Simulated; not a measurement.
# The vacancy V_O in SrO (Fm-3m) at charge −1, part 2 of 2

Aim: the structure, spin and electronic states of V_O in SrO (Fm-3m) with charge −1. The model is a cell of 54 host atoms with 1 O taken out.

Plane-wave PAW DFT, r2SCAN; relaxation and single points of a defect supercell at fixed charge in a uniform background.

So far: Set-up; Relaxing the atoms, r2SCAN.

## Step 3: Single point on the relaxed structure

Level of this step: plane-wave PAW DFT, r2SCAN; single point of a charged defect supercell on the structure relaxed with r2SCAN; PAW set soft_1.

Defect states can disperse in a cell of this size, so the energy is taken again at a 2×2×2 shifted mesh, on the relaxed structure. This run also reports how far each state near the gap is spread, and the spin density at the nuclei.

The sampling is now a 2×2×2 shifted mesh.

qm1_M1.point/input.yaml reads:

```yaml
crystal:
  checkpoint: "../qm1_M1.relax.run"
  host: checkpoint
total_charge: -1
basis:
  ecutwfc: 500
  xc_grid: 2
hamiltonian:
  xc: r2scan
  pseudopotentials: { kind: paw, paw: { folder: soft_1 } }
kpoints:
  mp_grid: { grid: [2, 2, 2], shift: [0.5, 0.5, 0.5] }
magnetization:
  spin_polarized: true
  initial_magnetization: 1
  spin_locking: { lock_magnetization: hard }
scf:
  occupations: { method: fermi_dirac, width: 0.01 }
  max_iter: 60
output:
  forces: true
  eigenvalues: true
  charged_corrections:
    epsilon: 3.86
    static_epsilon: 21.43
    defect_position: [0.666667, 0.666667, 0.333333]
  eigenstates: { localisation: true }
  populations: true
  efg: {}
checkpoint:
  read: "../qm1_M1.relax.run"
  write: "../qm1_M1.point.run"
  compress: false
  write_wavefunctions: false
  write_every: 100000
```

Run with:

```sh
$ dft run input.yaml --threads 4 --pin off --max-ram 15073MiB --backend cpu --events-out ev --progress --plain --runs-dir out
```

Numbers of over 12 decimals in the logs are rounded to 6 here.

What it wrote:

```text
[...]
crystal.checkpoint: the structure is that of <dir>, a `relax` run, at its step 16: its result, under r2scan at a charge of -1 e; 53 atoms read, 0 with a starting moment; crystal.structure_sha256 for this input is
Sr: output.efg is read without spin–orbit coupling, which moves field gradients at and beside such atoms by some per cent and up to a factor of two; PAW files take it under magnetization.noncollinear and magnetization.spin_orbit
[...]
Crystal: 53 atoms, lattice volume = 886.401 Å³
Basis set: ecut = 500 eV, 22419 PW (Γ), exchange–correlation on 160×160×160 points (8 copies of the dense FFT grid, shifted against one another)
Bands: 267, of which v1, the nominal top of the filled ones, is band 214 counted from 1 (213 counted from 0)
Symmetry: 1 space group operations
[...]
k-points: 4 of 8 (time reversal used)
[...]
Stability of the state it starts from, as read at its close in the collinear treatment: not read, because the mixer in use, unlike msr1, does not test its closes by its own steps (another_mixer); its run was given moments
Starting moments: Σ|m| = 1 μB on 53 of 53 sites; this step starts from the density that it was given
[...]
SCF iter  10: F=-110845.287081 eV  HF=-110845.287081 eV  |F-HF|=3.96e-9  |Δ(HF+E_count)|=   5.30e-8  Δρ=1.11e-6 (↑1.05e-6 ↓1.11e-6)  dr2=3.27e-8  dr2_τ=3.60e-10  dr2_m=2.52e-10  M=1.000 μB ∫|m|=1.146 μB  ethr=1.80e-11  ⟨swp⟩=4.8  Hψ=6063  notcnv=0
SCF 1 converged in 10 iterations: F = -110845.287081 eV  dr2 = 3.27e-8
[...]
this state was not tested for a lower state beside it, because the mixer in use, unlike msr1, does not test its closes by its own steps (another_mixer; see scf.mixing.algorithm and scf.lower_state_search)
SCF converged after 10 iterations
Magnetization: 1.0000 μB (214.0000 up, 213.0000 down)
Absolute magnetization: 1.1393 μB (∫|ρ↑−ρ↓|, with the PAW one-centre terms)
[...]
Per-site moments (μB) at R_I (Å): [(0.00951035, 1.043411), (-0.00104267, 1.027256), (0.00948826, 1.043264), [... 50 left out ...]
Free energy (F): -110845.287081 eV
[...]
Internal energy: -110845.284213 eV  (E = F + TS)
E sigma→0 (E₀):  -110845.285647 eV
Entropy (-TS):   -0.002869 eV (-0.054 meV/atom)
Fermi energy:    12.027842 (↑ 12.135915, ↓ 11.626127) eV
[...]
--- Forces (eV/Å), atoms counted from 1 ---
  atom   1  Sr     0.01816411    -0.02450315     0.01172000
  atom   2  O      0.00827201     0.03445605     0.02323298
  [... 13 atoms left out ...]
  atom  16  O     -0.04149059     0.00370851     0.06783551
  [... 10 atoms left out ...]
  atom  27  Sr     0.02468276    -0.00500578     0.07973478
  [... 3 atoms left out ...]
  atom  31  Sr    -0.02735590     0.06054163     0.06515907
  [... 1 atom left out ...]
  atom  33  Sr    -0.11606428     0.03074654    -0.03247540
  [... 4 atoms left out ...]
  atom  38  O     -0.01328921    -0.02648020     0.03199377
  [... 1 atom left out ...]
  atom  40  O      0.05804462    -0.01555713    -0.01715254
  [... 2 atoms left out ...]
  atom  43  Sr     0.12009547     0.03617409    -0.03826568
  [... 1 atom left out ...]
  atom  45  Sr    -0.03285038    -0.06903959     0.00979960
  [... 3 atoms left out ...]
  atom  49  Sr     0.03166127    -0.05453934    -0.07771721
  [... 3 atoms left out ...]
  atom  53  O      0.01470019     0.03417456    -0.02520435
  max |Σ_I F_I| component: 9.84e-4 eV/Å
--- PAW observables at the nuclei: V_zz in 10²¹ V/m², potentials from the cell's mean, atoms counted from 1 ---
  [... 30 lines on atoms farther from the defect left out ...]
  atom  16  O  V_zz =    +0.103510   η = 0.9764   by run symmetry: allowed
            electrostatic potential = -626.486788 V   contact ρ = 2155.697450 e/Å³   contact ρ_s (e/Å³): all electrons -0.009437, valence -0.014803
  [... 20 lines on atoms farther from the defect left out ...]
  atom  27  Sr V_zz =    +1.395854   η = 0.1738   by run symmetry: allowed
[...]
atom  31  Sr V_zz =    +1.435795   η = 0.1593   by run symmetry: allowed
[...]
atom  33  Sr V_zz =    +1.265596   η = 0.1400   by run symmetry: allowed
[...]
atom  38  O  V_zz =    +0.092842   η = 0.0284   by run symmetry: allowed
[...]
atom  40  O  V_zz =    +0.140971   η = 0.3672   by run symmetry: allowed
[...]
atom  43  Sr V_zz =    +1.313889   η = 0.0593   by run symmetry: allowed
[...]
atom  45  Sr V_zz =    +1.482331   η = 0.1717   by run symmetry: allowed
[...]
atom  49  Sr V_zz =    +1.427014   η = 0.1122   by run symmetry: allowed
[...]
atom  53  O  V_zz =    +0.143805   η = 0.5214   by run symmetry: allowed
[...]
--- Charged-cell corrections in eV (Makov–Payne, q = -1.000 e, ε = 3.860 of the electrons, 21.430 with the ions) ---
[...]
E_corr1          = +0.560829  (monopole, q²α_M/2εL)
  F Makov-Payne    = n/a  (the rows are of the electrons' constant alone; dft place-levels tells what screens the charge)
[...]
--- Band table (eV; the first three rows and the last of 8) ---
[...]
[... further k-points left out ...]
--- Löwdin populations: 53 sites ---
  site symbol       q [e]    m [muB]
     0     Sr      8.3279     0.0009
     1      O      7.3847    -0.0022
  [... 13 atoms left out ...]
    15      O      7.3903    -0.0021
  [... 10 atoms left out ...]
    26     Sr      8.4782     0.0012
  [... 3 atoms left out ...]
    30     Sr      8.4789     0.0014
  [... 1 atom left out ...]
    32     Sr      8.4776     0.0014
  [... 4 atoms left out ...]
    37      O      7.3891    -0.0019
  [... 1 atom left out ...]
    39      O      7.3896    -0.0022
  [... 2 atoms left out ...]
    42     Sr      8.4770     0.0012
  [... 1 atom left out ...]
    44     Sr      8.4781     0.0011
  [... 3 atoms left out ...]
    48     Sr      8.4781     0.0013
  [... 3 atoms left out ...]
    52      O      7.3897    -0.0022
  spilling = 0.021452 (of n_electrons = 427.000000)
```

The job ended after 4.4 min (4 threads of Arm Neoverse V2, shared host; peak memory 6.1 GiB).

Under r2SCAN at a 2×2×2 shifted mesh the largest force component on this structure is 0.12 eV/Å, so it isn't at rest in these settings.

States next to the filling edge at the first k-point, on the run's own zero (eigenstates.tsv). The participation number counts the atoms that a state is spread over, of 53; bands count from 0.

```csv
spin,band,energy (eV),occupation,participation,largest share on,share
down,207,7.727,1.00,24.0,O6,0.07
down,208,7.731,1.00,24.3,O10,0.07
down,209,7.735,1.00,23.1,O32,0.07
down,210,7.792,1.00,23.2,O28,0.06
down,211,7.793,1.00,22.7,O26,0.07
down,212,11.250,1.00,8.8,Sr31,0.14
down,213,12.175,0.00,48.5,Sr21,0.03
down,214,12.194,0.00,48.7,Sr9,0.03
down,215,12.211,0.00,48.2,Sr5,0.03
down,216,12.684,0.00,47.9,Sr5,0.03
down,217,12.698,0.00,47.9,Sr5,0.03
up,208,7.731,1.00,24.3,O10,0.07
up,209,7.736,1.00,23.1,O32,0.07
up,210,7.793,1.00,23.2,O28,0.06
up,211,7.795,1.00,22.8,O26,0.06
up,212,11.236,1.00,8.9,Sr31,0.14
up,213,12.123,0.78,48.5,Sr21,0.03
up,214,12.151,0.18,48.7,Sr9,0.03
up,215,12.169,0.04,48.2,Sr5,0.03
up,216,12.633,0.00,47.9,Sr5,0.03
up,217,12.656,0.00,47.9,Sr5,0.03
up,218,12.683,0.00,47.1,Sr13,0.03
```

Löwdin populations of the atoms near the centre, and their excess over far atoms of the same element, which can also hold differences between inequivalent host sites (the log counts sites from 0):

```csv
atom,distance from the centre (Å),electrons,excess
Sr49,2.60,8.478,0.150
Sr31,2.60,8.479,0.151
Sr45,2.60,8.478,0.150
Sr33,2.60,8.478,0.149
Sr27,2.61,8.478,0.150
Sr43,2.61,8.477,0.149
O38,3.60,7.389,0.006
O40,3.60,7.390,0.006
```

The atoms' spheres hold 0.23 of the 1 μB, none over 0.02 μB.

Contact couplings A = (2/3) μ0 ge μB gN μN ρs / (2S h), for each element's most abundant magnetic isotope:

```csv
atom,isotope,distance from the centre (Å),contact spin density (e/Å³),A (MHz)
Sr21,87Sr,5.67,-0.0807,2.3
Sr47,87Sr,5.68,-0.0802,2.3
Sr13,87Sr,5.68,-0.0799,2.3
Sr35,87Sr,5.68,-0.0766,2.2
Sr37,87Sr,5.68,-0.0764,2.2
Sr41,87Sr,5.68,-0.0760,2.2
Sr23,87Sr,5.68,-0.0759,2.2
Sr9,87Sr,5.68,-0.0758,2.2
Sr1,87Sr,5.68,-0.0756,2.2
Sr3,87Sr,5.67,-0.0755,2.2
```

From the caveats of place-levels on the r2SCAN run of this state at a 2×2×2 shifted mesh, each cut to its opening words:

- charge −1 (1 μB): it parts from the run at its places by a charge that spreads by about 4.3 Å along one vector (1.5 Å or more is wide), by its potential at epsilon 3.86, taken [...]
- charge −1 (1 μB): a band-filling correction moves a carrier to the host's band edge, which changes its energy by -0.319 eV
- charge −1 (1 μB): its alignment with the host at atomic sites is doubtful: the cell is too small to show whether the defect's potential has decayed: take a larger one
- charge −1 (1 μB): its moments are held at its close (magnetization.spin_locking), by a field of 0.102 eV a Bohr magneton, and its energy and levels are of the state that this [...]
- charge −1 (1 μB): flagged: stability check not made

## Step 4: Summary of results

- charge: −1
- total moment: 1.00 μB, locked in the input
- energy gained in the first finished relaxation of this state as set up: 0.59 eV, from the randomly displaced start
- largest displacement from the ideal sites: 0.07 Å
- atoms nearest to the centre: Sr 2.60, Sr 2.60, Sr 2.60, Sr 2.60, Sr 2.61, Sr 2.61 Å
- states at the filling edge: filled in part

What this shows: At charge −1 the cell relaxes by 0.59 eV from its start (a figure that depends in part on that start) in its first finished relaxation; after the last one (r2SCAN) atoms stand up to 0.07 Å from the ideal sites. place-levels (r2SCAN) holds charge −1 at 1 μB, and puts (0/−1) at 3.81 eV (with band filling) above the valence top, with a gap of 3.78 eV. The energy fell by 0.587 eV from the randomly displaced start; against the sites as typed, Sr33 ends farthest off, by 0.07 Å, once the mean shift is taken out. Against a neutral run at the same places, place-levels reads the difference in charge as wide (4.25 Å where it is widest against the cell, wide from 1.52 Å); the carrier so read can be that of either run. Under r2SCAN at a 2×2×2 shifted mesh, some levels at the filling edge are filled in part, under a smearing of 0.01 eV. Under r2SCAN at a 2×2×2 shifted mesh, the place-levels run that reads this state adds a band-filling term of -0.32 eV, which it does where it finds carriers beyond a band edge of the host. Under r2SCAN the spin or a carrier reads as spread out; as far as it is, those hyperfine couplings shrink as the cell grows and aren't those of a centre alone. What this leaves open: r2SCAN makes the gap too small and tends to spread out bound carriers; force components of up to 0.12 eV/Å remain in a run at the final settings.

[Logs are printed without paths, hosts, clocks, repeated set-up lines and the standing remarks that a program may print on its own settings, such as how far it seeks lower states.]

[Hosts, paths, dates, database ids (printed as entryN), source tags and the programs' standing remarks are cut or masked in the printed files.]

[A defect's name tells the site on which it was built; relaxed atoms can leave that site.]

[For some hosts the program warned that the k-mesh of the response run may be too coarse for force constants and the static dielectric constant; such warnings are not shown here.]
